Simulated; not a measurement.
# GaP (F-43m): V_P, q = +2, part 2 of 2

How does the lattice of GaP (F-43m) respond to V_P at charge +2, and which states lie at the filling edge? The model is a cell of 54 host atoms with 1 P taken out.

Plane-wave PAW DFT, r2SCAN and HSE06; relaxation and single points of a defect supercell at fixed charge in a uniform background.

So far. Step 3 (Single point on the relaxed structure): Under r2SCAN at the first k-point of a 2×2×2 shifted mesh, the highest filled state is spin down, spread over 36 of 53 atoms, and the lowest empty one, 0.56 eV above it, is spin down, spread over 11 of 53 atoms.

## Step 3: Single point on the relaxed structure (continued)

Level of this step: plane-wave PAW DFT, r2SCAN; single point of a supercell at fixed charge in a uniform background; PAW set soft_1.

Contact couplings A = (2/3) μ0 ge μB gN μN ρs / (2S h), for each element's most abundant magnetic isotope:

```csv
atom,isotope,distance from the centre (Å),contact spin density (e/Å³),A (MHz)
Ga50,69Ga,2.56,1.98,315.4
Ga48,69Ga,2.67,0.849,135.3
Ga44,69Ga,2.68,0.830,132.3
Ga32,69Ga,2.69,0.782,124.7
Ga52,69Ga,5.94,0.658,104.9
Ga38,69Ga,5.93,0.655,104.4
Ga15,69Ga,5.94,0.647,103.2
Ga40,69Ga,5.94,0.464,74.0
Ga17,69Ga,5.94,0.458,73.1
Ga3,69Ga,5.94,0.456,72.6
```

## Step 4: Levels and charges at this geometry, HSE06

Exact exchange opens the gap and lessens the self-interaction that spreads bound carriers; this run is a single point, since a relaxation would cost many times more. This run also reports how far each state near the gap is spread, and the spin density at the nuclei.

qp2_M1.hybm/input.yaml

```yaml
crystal:
  checkpoint: "../qp2_M1.relax.run"
  host: checkpoint
total_charge: 2
basis:
  ecutwfc: 420
  xc_grid: 2
hamiltonian:
  xc: hse06
  pseudopotentials: { kind: paw, paw: { folder: soft_1 } }
kpoints:
  mp_grid: { grid: [2, 2, 2], shift: [0.5, 0.5, 0.5] }
magnetization:
  spin_polarized: true
  initial_magnetization: 1
  spin_locking: { lock_magnetization: hard }
scf:
  occupations: { method: fixed }
  max_iter: 80
output:
  forces: true
  charged_corrections:
    epsilon: 10.68
    static_epsilon: 12.72
    defect_position: [0.583333, 0.583333, 0.25]
  eigenvalues: true
  eigenstates: { localisation: true }
  efg: {}
checkpoint:
  write: "../qp2_M1.hybm.run"
  compress: false
  write_wavefunctions: false
  write_every: 100000
```

Run with:

```
> dft run input.yaml --threads 32 --pin off --max-ram 84787MiB --backend cuda --events-out ev --progress --plain --runs-dir out --max-vram 78GiB
```

Numbers of over 12 decimals in the logs are rounded to 6 here.

Output:

```text
[...]
davidson cushion auto → on  (no smearing: the cushion is to keep the highest requested band from converging to the state above it; pin scf.eigensolver.cushion to override)
[...]
Crystal: 53 atoms, lattice volume = 1093.658 Å³
Basis set: ecut = 420 eV, 21331 PW (Γ), exchange–correlation on 160×160×160 points (8 copies of the dense FFT grid, shifted against one another)
Bands: 293, of which v1, the nominal top of the filled ones, is band 240 counted from 1 (239 counted from 0)
Symmetry: 1 space group operations
[...]
k-points: 4 of 8 (time reversal used)
[...]
Starting moments: Σ|m| = 1 μB on 53 of 53 sites
[...]
SCF iter   2: F=—  HF=-121824.626096 eV  |Δ(HF+E_count)|=    5.35e0  Δρ=1.72e-2 (↑1.61e-2 ↓1.72e-2)  dr2=7.69e0  dr2_m=1.74e-2  M=1.000 μB ∫|m|=1.013 μB  Hψ=5428
[...]
Magnetization: 1.0000 μB (240.0000 up, 239.0000 down)
Absolute magnetization: 1.0816 μB (∫|ρ↑−ρ↓|, with the PAW one-centre terms)
[...]
Per-site moments (μB) at R_I (Å): [(0.000255916, 0.970167), (-0.000737852, 0.970631), (0.00440943, 0.970388), [... 6 left out ...]
Free energy (F): -121851.230330 eV
Frozen-core exchange: fock
[...]
Internal energy: -121851.230330 eV  (E = F + TS)
E sigma→0 (E₀):  -121851.230330 eV
Fermi energy:    6.931304 (↑ 6.931304, ↓ 6.197867) eV
[...]
--- Forces (eV/Å), atoms counted from 1 ---
  atom   1  Ga     0.00287926     0.00179420    -0.00054796
  atom   2  P     -0.00246569    -0.00160220     0.00091242
  [... 4 atoms left out ...]
  [... 47 more lines of this table ...]
  max |Σ_I F_I| component: 9.78e-5 eV/Å
[...]
E_corr1          = +0.755944  (monopole, q²α_M/2εL)
[...]
--- Band table (eV; the first three rows and the last of 8) ---
[...]
```

Elapsed: 43 s, on 1 × NVIDIA GB200 with 32 threads of Arm Neoverse V2, shared host; peak memory 5.2 GiB; 5.3 min of CPU time.

Under HSE06 at a 2×2×2 shifted mesh the largest force component on this structure is 0.02 eV/Å.

Under HSE06 at the first k-point of a 2×2×2 shifted mesh, the highest filled state is spin up, spread over 10 of 53 atoms, and the lowest empty one, 0.79 eV above it, is spin down, spread over 11 of 53 atoms.

The largest moments in the atoms' spheres: Ga50 0.05, Ga48 0.03, Ga44 0.03, Ga32 0.02, P43 0.01, P31 0.01 μB.

Isotropic hyperfine couplings from the contact spin densities (Fermi contact term with core polarisation, no dipolar part), the largest:

```csv
atom,isotope,distance from the centre (Å),contact spin density (e/Å³),A (MHz)
Ga50,69Ga,2.56,1.65,263.6
Ga48,69Ga,2.67,0.659,105.0
Ga44,69Ga,2.68,0.644,102.6
Ga52,69Ga,5.94,0.607,96.8
Ga32,69Ga,2.69,0.605,96.5
```

From the caveats of place-levels on the HSE06 run of this state at a 2×2×2 shifted mesh, each cut to its opening words:

- charge +2 (1 μB): how wide its charge is, is not read beside other atoms or cores, and a band state would take no correction
- charge +2 (1 μB): its alignment with the host at atomic sites is doubtful: the mean over the far sites moves by -0.1110 eV from their farther parts to their nearer, more than [...]
- charge +2 (1 μB): flagged: stability check not made

## Step 5: What came out

| Item | Value |
| --- | --- |
| charge | +2 |
| total moment | 1.00 μB, locked in the input |
| energy gained in the first finished relaxation of this state as set up | 1.33 eV, from the randomly displaced start |
| largest displacement from the ideal sites (r2SCAN) | 0.33 Å |
| atoms nearest to the centre (r2SCAN) | Ga 2.56, Ga 2.67, Ga 2.68, Ga 2.69, P 3.86, P 3.86, P 3.86, P 3.86, P 3.87, P 3.87, P 3.87, P 3.87, P 3.87, P 3.87 Å |
| highest filled state at the first k-point (r2SCAN, 2×2×2 shifted mesh) | spin down, spread over 36 of 53 atoms |
| lowest empty state at the first k-point (r2SCAN, 2×2×2 shifted mesh) | 0.56 eV above it, spin down, spread over 11 of 53 atoms |
| largest moment in an atom's sphere (r2SCAN, 2×2×2 shifted mesh) | 0.05 μB on Ga50, 2.6 Å from the centre |
| largest contact hyperfine coupling (r2SCAN, 2×2×2 shifted mesh) | 315 MHz (69Ga, Ga50) |
| highest filled state at the first k-point (HSE06, 2×2×2 shifted mesh) | spin up, spread over 10 of 53 atoms |
| lowest empty state at the first k-point (HSE06, 2×2×2 shifted mesh) | 0.79 eV above it, spin down, spread over 11 of 53 atoms |
| largest moment in an atom's sphere (HSE06, 2×2×2 shifted mesh) | 0.05 μB on Ga50, 2.6 Å from the centre |
| largest contact hyperfine coupling (HSE06, 2×2×2 shifted mesh) | 264 MHz (69Ga, Ga50) |

At charge +2 the cell relaxes by 1.33 eV from its start (a figure that depends in part on that start) in its first finished relaxation; after the last one (r2SCAN) atoms stand up to 0.33 Å from the ideal sites; at the first k-point (r2SCAN, 2×2×2 shifted mesh) the highest filled state is spread over 36 of 53 atoms and the lowest empty one lies 0.56 eV above it. place-levels (HSE06) holds charge +2 at 1 μB, and puts (+3/+2) at 0.20 eV (no change of the lowest state) and (+2/+1) at 0.11 eV (no change of the lowest state) above the valence top, with a gap of 2.29 eV. The energy fell by 1.328 eV from the randomly displaced start; against the sites as typed, Ga32 ends farthest off, by 0.33 Å, once the mean shift is taken out. Limits (r2SCAN results): r2SCAN makes the gap too small and tends to spread out bound carriers.

[Logs are printed without paths, hosts, clocks, repeated set-up lines and the standing remarks that a program may print on its own settings, such as how far it seeks lower states.]

[Hosts, paths, dates, database ids (printed as entryN), source tags and the programs' standing remarks are cut or masked in the printed files.]

[A defect's name tells the site on which it was built; relaxed atoms can leave that site.]

[For some hosts the program warned that the k-mesh of the response run may be too coarse for force constants and the static dielectric constant; such warnings are not shown here.]
